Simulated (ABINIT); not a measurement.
# Beyond one shot: NaHO (R3m), part 3 of 3

How far does self-consistency move the gap of NaHO (R3m)?

ABINIT 10.8.3; LDA and many-body steps on it, plane waves. Known limits of the many-body steps: not at the basis limit; coarse k mesh.

So far. Step 10 (evGW, cycle 1): Against G0W0 in ABINIT (4×4×4 mesh, 29 bands, screening to 106.1 eV, Godby-Needs plasmon pole), the gap moves by +1.361 eV. Step 13 (evGW, cycle 2): Against the cycle before, the gap moves by +0.146 eV.

## 14. Screening, 4×4×4 mesh, 29 bands, screening to 106.1 eV

This step: RPA screening on LDA, plane waves, norm-conserving pseudopotentials.

The input, run.abi:

```
acell 3*1.0 Angstrom
rprim 
  1.905653384186 1.100229494321 2.540512334809
  -1.905653384186 1.100229494321 2.540512334809
  0.000000000000 -2.200458988704 2.540512334782
ntypat 3
znucl 11 1 8
natom 3
typat 1 2 3
xred 
  0.014030000000 0.014030000000 0.014030000000
  0.613306000000 0.613306000000 0.613306000000
  0.485869000000 0.485869000000 0.485869000000
pp_dirpath "pseudos"
pseudos "Na.upf, H.upf, O.upf"
ecut 38
ngkpt 4 4 4
nshiftk 1
shiftk 0 0 0
kptopt 1
chksymbreak 0
istwfk *1
occopt 1
irdwfk 1
optdriver 3
nband 29
ecuteps 3.9
inclvkb 2
awtr 1
symchi 1
gwcalctyp 10
mbpt_sciss 4.953 eV
nqptdm 1
qptdm 
  0 0 0
indata_prefix "in"
outdata_prefix "out"
tmpdata_prefix "tmp"
```

Run with:

```console
> OMP_NUM_THREADS=1 mpirun -n 4 abinit run.abi > log
```

Numbers of over 12 decimals in the logs are rounded to 6 here.

What it wrote:

```text
.Version 10.8.3 of ABINIT. v10.8.2 released Aug 2026.

 Symmetries : space group R3 m (#160); Bravais hR (rhombohedral)
[... echo of the input left out ...]
== DATASET  1 ==================================================================
-   mpi_nproc: 4, omp_nthreads: 1 (-1 if OMP is not activated)

--- !DatasetInfo
iteration_state: {dtset: 1, }
dimensions: {natom: 3, nkpt: 13, mband: 29, nsppol: 1, nspinor: 1, nspden: 1, mpw: 2428, }
cutoff_energies: {ecut:  38.0, pawecutdg:  -1.0, }
[...]
[... chi0 elements left out ...]
 For q-point:  0.000010 0.000020 0.000030
  dielectric constant =   1.9188
  dielectric constant without local fields =   2.0415

  Average fulfillment of the sum rule on Im[epsilon] for q-point    1 :     30.84  [%]
[... wings left out ...]
== END DATASET(S) ==============================================================
================================================================================

 -outvars: echo values of variables after computation  --------
           etotal      0.0000000000E+00
            nband          29
             nkpt          13
          spgroup         160
 [... the other variables as echoed above ...]

 Calculation completed.
```

Elapsed: 2.4 s, on 4 MPI ranks of Intel Xeon Platinum 8488C (Sapphire Rapids), shared host; peak memory 0.13 GiB; 8.8 s of CPU time.

Numbers from this step:

```yaml
eps_infinity_with_local_fields_on_this_mesh_along_the_program_s_q_direction: 1.919
the_same_without_local_fields: 2.042
plasma_frequency: 26.27 eV
plane_waves_in_the_screening_matrix: 77
```

This screening uses the functional's bands under a rigid shift, the mean opening of the cycle before.

## 15. Screening, 4×4×4 mesh, 29 bands, screening to 106.1 eV

This step: RPA screening on LDA from quasiparticle energies, plane waves, norm-conserving pseudopotentials.

Changes to run.abi since step 14:

```diff
@@ -30,7 +30,18 @@
 symchi 1
+irdqps 1
 gwcalctyp 10
-mbpt_sciss 4.953 eV
-nqptdm 1
+nqptdm 12
 qptdm 
-  0 0 0
+  0.2500000000 0.0000000000 0.0000000000
+  0.5000000000 0.0000000000 0.0000000000
+  0.2500000000 0.2500000000 0.0000000000
+  0.5000000000 0.2500000000 0.0000000000
+  -0.2500000000 0.2500000000 0.0000000000
+  0.5000000000 0.5000000000 0.0000000000
+  0.2500000000 0.2500000000 0.2500000000
+  0.5000000000 0.2500000000 0.2500000000
+  -0.2500000000 0.2500000000 0.2500000000
+  0.5000000000 0.5000000000 0.2500000000
+  -0.2500000000 0.5000000000 0.2500000000
+  0.5000000000 0.5000000000 0.5000000000
 indata_prefix "in"
```

The input, mrgscr.stdin:

```
2
merged
q0_SCR
out_SCR
1
```

Run with:

```console
> OMP_NUM_THREADS=1 mpirun -n 4 abinit run.abi > log; mrgscr < mrgscr.stdin
```

What it wrote:

```text
.Version 10.8.3 of ABINIT. v10.8.2 released Aug 2026.

 Symmetries : space group R3 m (#160); Bravais hR (rhombohedral)
[... echo of the input left out ...]
== DATASET  1 ==================================================================
-   mpi_nproc: 4, omp_nthreads: 1 (-1 if OMP is not activated)

--- !DatasetInfo
iteration_state: {dtset: 1, }
dimensions: {natom: 3, nkpt: 13, mband: 29, nsppol: 1, nspinor: 1, nspden: 1, mpw: 2428, }
cutoff_energies: {ecut:  38.0, pawecutdg:  -1.0, }
[...]
q-point number  1        q = ( 0.250000, 0.000000, 0.000000) [r.l.u.]
--------------------------------------------------------------------------------
[... chi0 elements left out ...]
  Average fulfillment of the sum rule on Im[epsilon] for q-point    2 :     53.00  [%]

--------------------------------------------------------------------------------
  q-point number  2        q = ( 0.500000, 0.000000, 0.000000) [r.l.u.]
--------------------------------------------------------------------------------
[... chi0 elements left out ...]
  Average fulfillment of the sum rule on Im[epsilon] for q-point    3 :     44.46  [%]

 [... 10 further q-points ...]
```

The job ended after 6.8 s (4 MPI ranks; peak memory 0.44 GiB).

This step gave:

```yaml
plasma_frequency: 26.27 eV
plane_waves_in_the_screening_matrix: 77
```

This screening reads the quasiparticle levels of the cycle before.

## 16. evGW, cycle 3

This step: evGW on LDA, plane waves, norm-conserving pseudopotentials.

Changes to run.abi since step 15:

```diff
@@ -24,12 +24,10 @@
 irdwfk 1
-optdriver 3
+optdriver 4
 nband 29
-ecuteps 3.9
-inclvkb 2
-awtr 1
-symchi 1
-irdqps 1
 gwcalctyp 10
-nqptdm 12
-qptdm 
+ecutsigx 38
+symsigma 1
+nkptgw 13
+kptgw 
+  0.0000000000 0.0000000000 0.0000000000
   0.2500000000 0.0000000000 0.0000000000
@@ -46,2 +44,20 @@
   0.5000000000 0.5000000000 0.5000000000
+bdgw 
+  1 12
+  1 12
+  1 12
+  1 12
+  1 12
+  1 12
+  1 12
+  1 12
+  1 12
+  1 12
+  1 12
+  1 12
+  1 12
+ecuteps 3.9
+irdscr 1
+ppmodel 1
+irdqps 1
 indata_prefix "in"
```

Run with:

```console
> OMP_NUM_THREADS=1 mpirun -n 4 abinit run.abi > log
```

What it wrote:

```text
.Version 10.8.3 of ABINIT. v10.8.2 released Aug 2026.

 Symmetries : space group R3 m (#160); Bravais hR (rhombohedral)
[... echo of the input left out ...]
== DATASET  1 ==================================================================
-   mpi_nproc: 4, omp_nthreads: 1 (-1 if OMP is not activated)

--- !DatasetInfo
iteration_state: {dtset: 1, }
dimensions: {natom: 3, nkpt: 13, mband: 29, nsppol: 1, nspinor: 1, nspden: 1, mpw: 2428, }
cutoff_energies: {ecut:  38.0, pawecutdg:  -1.0, }
[...]
.  kptgw no:  3; Maximum DeltaE = (  -3.150  -0.513) for band index:  1
[...]
.  kptgw no: 12; Maximum DeltaE = (  -3.510  -0.036) for band index:  1
.  kptgw no: 13; Maximum DeltaE = (  -0.060  -0.082) for band index:  1

== END DATASET(S) ==============================================================
================================================================================

 -outvars: echo values of variables after computation  --------
           etotal      0.0000000000E+00
            nband          29
             nkpt          13
          spgroup         160
 [... the other variables as echoed above ...]

 Calculation completed.
```

Elapsed: 25 s, on 4 MPI ranks; peak memory 0.85 GiB.

Numbers from this step:

- quasiparticle gap on the mesh: 7.509 eV
- gap of the density functional on the mesh: 3.075 eV
- k of the valence top: 0, 0, 0
- k of the conduction bottom: 0, 0, 0
- least direct quasiparticle gap on the computed points: 7.509 eV

Against the cycle before, the gap moves by +0.021 eV.

## 17. Screening, 4×4×4 mesh, 29 bands, screening to 106.1 eV

This step: RPA screening on LDA, plane waves, norm-conserving pseudopotentials.

The input, run.abi:

```
acell 3*1.0 Angstrom
rprim 
  1.905653384186 1.100229494321 2.540512334809
  -1.905653384186 1.100229494321 2.540512334809
  0.000000000000 -2.200458988704 2.540512334782
ntypat 3
znucl 11 1 8
natom 3
typat 1 2 3
xred 
  0.014030000000 0.014030000000 0.014030000000
  0.613306000000 0.613306000000 0.613306000000
  0.485869000000 0.485869000000 0.485869000000
pp_dirpath "pseudos"
pseudos "Na.upf, H.upf, O.upf"
ecut 38
ngkpt 4 4 4
nshiftk 1
shiftk 0 0 0
kptopt 1
chksymbreak 0
istwfk *1
occopt 1
irdwfk 1
optdriver 3
nband 29
ecuteps 3.9
inclvkb 2
awtr 1
symchi 1
gwcalctyp 10
mbpt_sciss 4.976 eV
nqptdm 1
qptdm 
  0 0 0
indata_prefix "in"
outdata_prefix "out"
tmpdata_prefix "tmp"
```

What it wrote:

```text
.Version 10.8.3 of ABINIT. v10.8.2 released Aug 2026.

 Symmetries : space group R3 m (#160); Bravais hR (rhombohedral)
[... echo of the input left out ...]
== DATASET  1 ==================================================================
-   mpi_nproc: 4, omp_nthreads: 1 (-1 if OMP is not activated)

--- !DatasetInfo
iteration_state: {dtset: 1, }
dimensions: {natom: 3, nkpt: 13, mband: 29, nsppol: 1, nspinor: 1, nspden: 1, mpw: 2428, }
cutoff_energies: {ecut:  38.0, pawecutdg:  -1.0, }
[...]
[... chi0 elements left out ...]
 For q-point:  0.000010 0.000020 0.000030
  dielectric constant =   1.9176
  dielectric constant without local fields =   2.0400

  Average fulfillment of the sum rule on Im[epsilon] for q-point    1 :     30.86  [%]
[... wings left out ...]
== END DATASET(S) ==============================================================
================================================================================

 -outvars: echo values of variables after computation  --------
           etotal      0.0000000000E+00
            nband          29
             nkpt          13
          spgroup         160
 [... the other variables as echoed above ...]

 Calculation completed.
```

Elapsed: 2.4 s, on 4 MPI ranks; peak memory 0.13 GiB.

Numbers from this step:

| Quantity | Value |
| --- | --- |
| ε∞ with local fields, on this mesh, along the program's q direction | 1.918 |
| the same without local fields | 2.04 |
| plasma frequency | 26.27 eV |
| plane waves in the screening matrix | 77 |

This screening uses the functional's bands under a rigid shift, the mean opening of the cycle before.

## 18. Screening, 4×4×4 mesh, 29 bands, screening to 106.1 eV

This step: RPA screening on LDA from quasiparticle energies, plane waves, norm-conserving pseudopotentials.

Changes to run.abi since step 17:

```diff
@@ -30,7 +30,18 @@
 symchi 1
+irdqps 1
 gwcalctyp 10
-mbpt_sciss 4.976 eV
-nqptdm 1
+nqptdm 12
 qptdm 
-  0 0 0
+  0.2500000000 0.0000000000 0.0000000000
+  0.5000000000 0.0000000000 0.0000000000
+  0.2500000000 0.2500000000 0.0000000000
+  0.5000000000 0.2500000000 0.0000000000
+  -0.2500000000 0.2500000000 0.0000000000
+  0.5000000000 0.5000000000 0.0000000000
+  0.2500000000 0.2500000000 0.2500000000
+  0.5000000000 0.2500000000 0.2500000000
+  -0.2500000000 0.2500000000 0.2500000000
+  0.5000000000 0.5000000000 0.2500000000
+  -0.2500000000 0.5000000000 0.2500000000
+  0.5000000000 0.5000000000 0.5000000000
 indata_prefix "in"
```

mrgscr.stdin is that of step 15.

Run with:

```console
> OMP_NUM_THREADS=1 mpirun -n 4 abinit run.abi > log; mrgscr < mrgscr.stdin
```

What it wrote:

```text
.Version 10.8.3 of ABINIT. v10.8.2 released Aug 2026.

 Symmetries : space group R3 m (#160); Bravais hR (rhombohedral)
[... echo of the input left out ...]
== DATASET  1 ==================================================================
-   mpi_nproc: 4, omp_nthreads: 1 (-1 if OMP is not activated)

--- !DatasetInfo
iteration_state: {dtset: 1, }
dimensions: {natom: 3, nkpt: 13, mband: 29, nsppol: 1, nspinor: 1, nspden: 1, mpw: 2428, }
cutoff_energies: {ecut:  38.0, pawecutdg:  -1.0, }
[...]
q-point number  1        q = ( 0.250000, 0.000000, 0.000000) [r.l.u.]
--------------------------------------------------------------------------------
[... chi0 elements left out ...]
  Average fulfillment of the sum rule on Im[epsilon] for q-point    2 :     53.03  [%]

--------------------------------------------------------------------------------
  q-point number  2        q = ( 0.500000, 0.000000, 0.000000) [r.l.u.]
--------------------------------------------------------------------------------
[... chi0 elements left out ...]
  Average fulfillment of the sum rule on Im[epsilon] for q-point    3 :     44.47  [%]

 [... 10 further q-points ...]
```

Run time: 6.7 s. Hardware: 4 MPI ranks; peak memory 0.44 GiB; 26 s of CPU time.

Numbers from this step:

* plasma frequency: 26.27 eV
* plane waves in the screening matrix: 77

This screening reads the quasiparticle levels of the cycle before.

## 19. evGW, cycle 4

This step: evGW on LDA, plane waves, norm-conserving pseudopotentials.

Changes to run.abi since step 18:

```diff
@@ -24,12 +24,10 @@
 irdwfk 1
-optdriver 3
+optdriver 4
 nband 29
-ecuteps 3.9
-inclvkb 2
-awtr 1
-symchi 1
-irdqps 1
 gwcalctyp 10
-nqptdm 12
-qptdm 
+ecutsigx 38
+symsigma 1
+nkptgw 13
+kptgw 
+  0.0000000000 0.0000000000 0.0000000000
   0.2500000000 0.0000000000 0.0000000000
@@ -46,2 +44,20 @@
   0.5000000000 0.5000000000 0.5000000000
+bdgw 
+  1 12
+  1 12
+  1 12
+  1 12
+  1 12
+  1 12
+  1 12
+  1 12
+  1 12
+  1 12
+  1 12
+  1 12
+  1 12
+ecuteps 3.9
+irdscr 1
+ppmodel 1
+irdqps 1
 indata_prefix "in"
```

Run with:

```console
> OMP_NUM_THREADS=1 mpirun -n 4 abinit run.abi > log
```

What it wrote:

```text
.Version 10.8.3 of ABINIT. v10.8.2 released Aug 2026.

 Symmetries : space group R3 m (#160); Bravais hR (rhombohedral)
[... echo of the input left out ...]
== DATASET  1 ==================================================================
-   mpi_nproc: 4, omp_nthreads: 1 (-1 if OMP is not activated)

--- !DatasetInfo
iteration_state: {dtset: 1, }
dimensions: {natom: 3, nkpt: 13, mband: 29, nsppol: 1, nspinor: 1, nspden: 1, mpw: 2428, }
cutoff_energies: {ecut:  38.0, pawecutdg:  -1.0, }
[...]
.  kptgw no:  3; Maximum DeltaE = (   3.035   0.082) for band index:  1
[...]
.  kptgw no: 12; Maximum DeltaE = (  -0.471  -0.157) for band index:  1
.  kptgw no: 13; Maximum DeltaE = (   0.233   0.031) for band index:  1

== END DATASET(S) ==============================================================
================================================================================

 -outvars: echo values of variables after computation  --------
           etotal      0.0000000000E+00
            nband          29
             nkpt          13
          spgroup         160
 [... the other variables as echoed above ...]

 Calculation completed.
```

Run time: 25 s. Hardware: 4 MPI ranks; peak memory 0.85 GiB.

Numbers from this step:

- quasiparticle gap on the mesh: 7.513 eV
- gap of the density functional on the mesh: 3.075 eV
- k of the valence top: 0, 0, 0
- k of the conduction bottom: 0, 0, 0
- least direct quasiparticle gap on the computed points: 7.513 eV

Against the cycle before, the gap moves by +0.004 eV.

## 20. The runs together

Times are wall times on 4 MPI ranks of Intel Xeon Platinum 8488C (Sapphire Rapids), shared host, good to a factor of about two. A run's time includes the screening step that it read.

| run | mesh | bands | screening cutoff (eV) | DFT gap (eV) | gap on the mesh (eV) | direct (eV) | ε∞ used | time |
| --- | --- | --- | --- | --- | --- | --- | --- | --- |
| G0W0 | 4×4×4 | 29 | 106.1 | 3.075 | 5.981 | 5.981 | 2.35 | 9.5 s |
| evGW0, cycle 1 | 4×4×4 | 29 | 106.1 | 3.075 | 6.571 | 6.571 | 2.35 | 32 s |
| evGW0, cycle 2 | 4×4×4 | 29 | 106.1 | 3.075 | 6.464 | 6.464 | 2.35 | 33 s |
| evGW0, cycle 3 | 4×4×4 | 29 | 106.1 | 3.075 | 6.459 | 6.459 | 2.35 | 33 s |
| evGW, cycle 1 | 4×4×4 | 29 | 106.1 | 3.075 | 7.342 | 7.342 | 1.99 | 34 s |
| evGW, cycle 2 | 4×4×4 | 29 | 106.1 | 3.075 | 7.488 | 7.488 | 1.93 | 35 s |
| evGW, cycle 3 | 4×4×4 | 29 | 106.1 | 3.075 | 7.509 | 7.509 | 1.92 | 34 s |
| evGW, cycle 4 | 4×4×4 | 29 | 106.1 | 3.075 | 7.513 | 7.513 | 1.92 | 34 s |

## 21. Summary of results

```yaml
g0w0: 5.981 eV
evgw0_cycle_1: 6.571 eV
evgw0_cycle_2: 6.464 eV
evgw0_cycle_3: 6.459 eV
evgw_cycle_1: 7.342 eV
evgw_cycle_2: 7.488 eV
evgw_cycle_3: 7.509 eV
evgw_cycle_4: 7.513 eV
known_limits: not at the basis limit; coarse k mesh
```

**Reading.** Only the bands that the input lists are updated; the others, empty or deep, keep the functional's energies or take a rigid shift. The evGW loop starts from the last levels of evGW0, so its cycles and time come on top of those. evGW0 ends at 6.46 eV, +0.48 eV from G0W0, after 3 cycles that took 76 s beside the first screening; the last moved the gap by 0.005 eV. evGW ends at 7.51 eV, +1.53 eV from G0W0, after 4 cycles that took 2.3 min beside the first screening; the last moved the gap by 0.004 eV. The first cycle of evGW0 takes the full correction, without the factor Z, so it overshoots the one-shot value. Bands and cutoff are finite, so the gap is not at the basis limit. The miss can reach some tenths of an eV and take either sign; the mesh is an error of its own. The 4×4×4 mesh is coarse for this cell, which bears on the long-range parts of exchange and screening. In the updated screening the q = 0 part is built from Kohn-Sham bands under a rigid shift, the other q from the quasiparticle levels.

[Paths, hosts, dates, memory and timing lines, banners, echoed tables and standing remarks are left out of the program output.]

[Logs are printed without paths, hosts, clocks, repeated set-up lines and the standing remarks that a program may print on its own settings, such as how far it seeks lower states.]

[Runs of the session that timed out or met a known fault of the program may be left out.]

[Hosts, paths, dates, database ids (printed as entryN), source tags and the programs' standing remarks are cut or masked in the printed files.]

[G0W0 gaps are taken among the corrected bands and points alone; a level outside them can change the order at an edge.]

[Where the unnamed code stands beside ABINIT at settings called matched, ABINIT's density can come from a denser mesh and the files from another edition; pairs whose starting gaps differed by over 0.03 eV were left out, so agreement reads better than it is.]
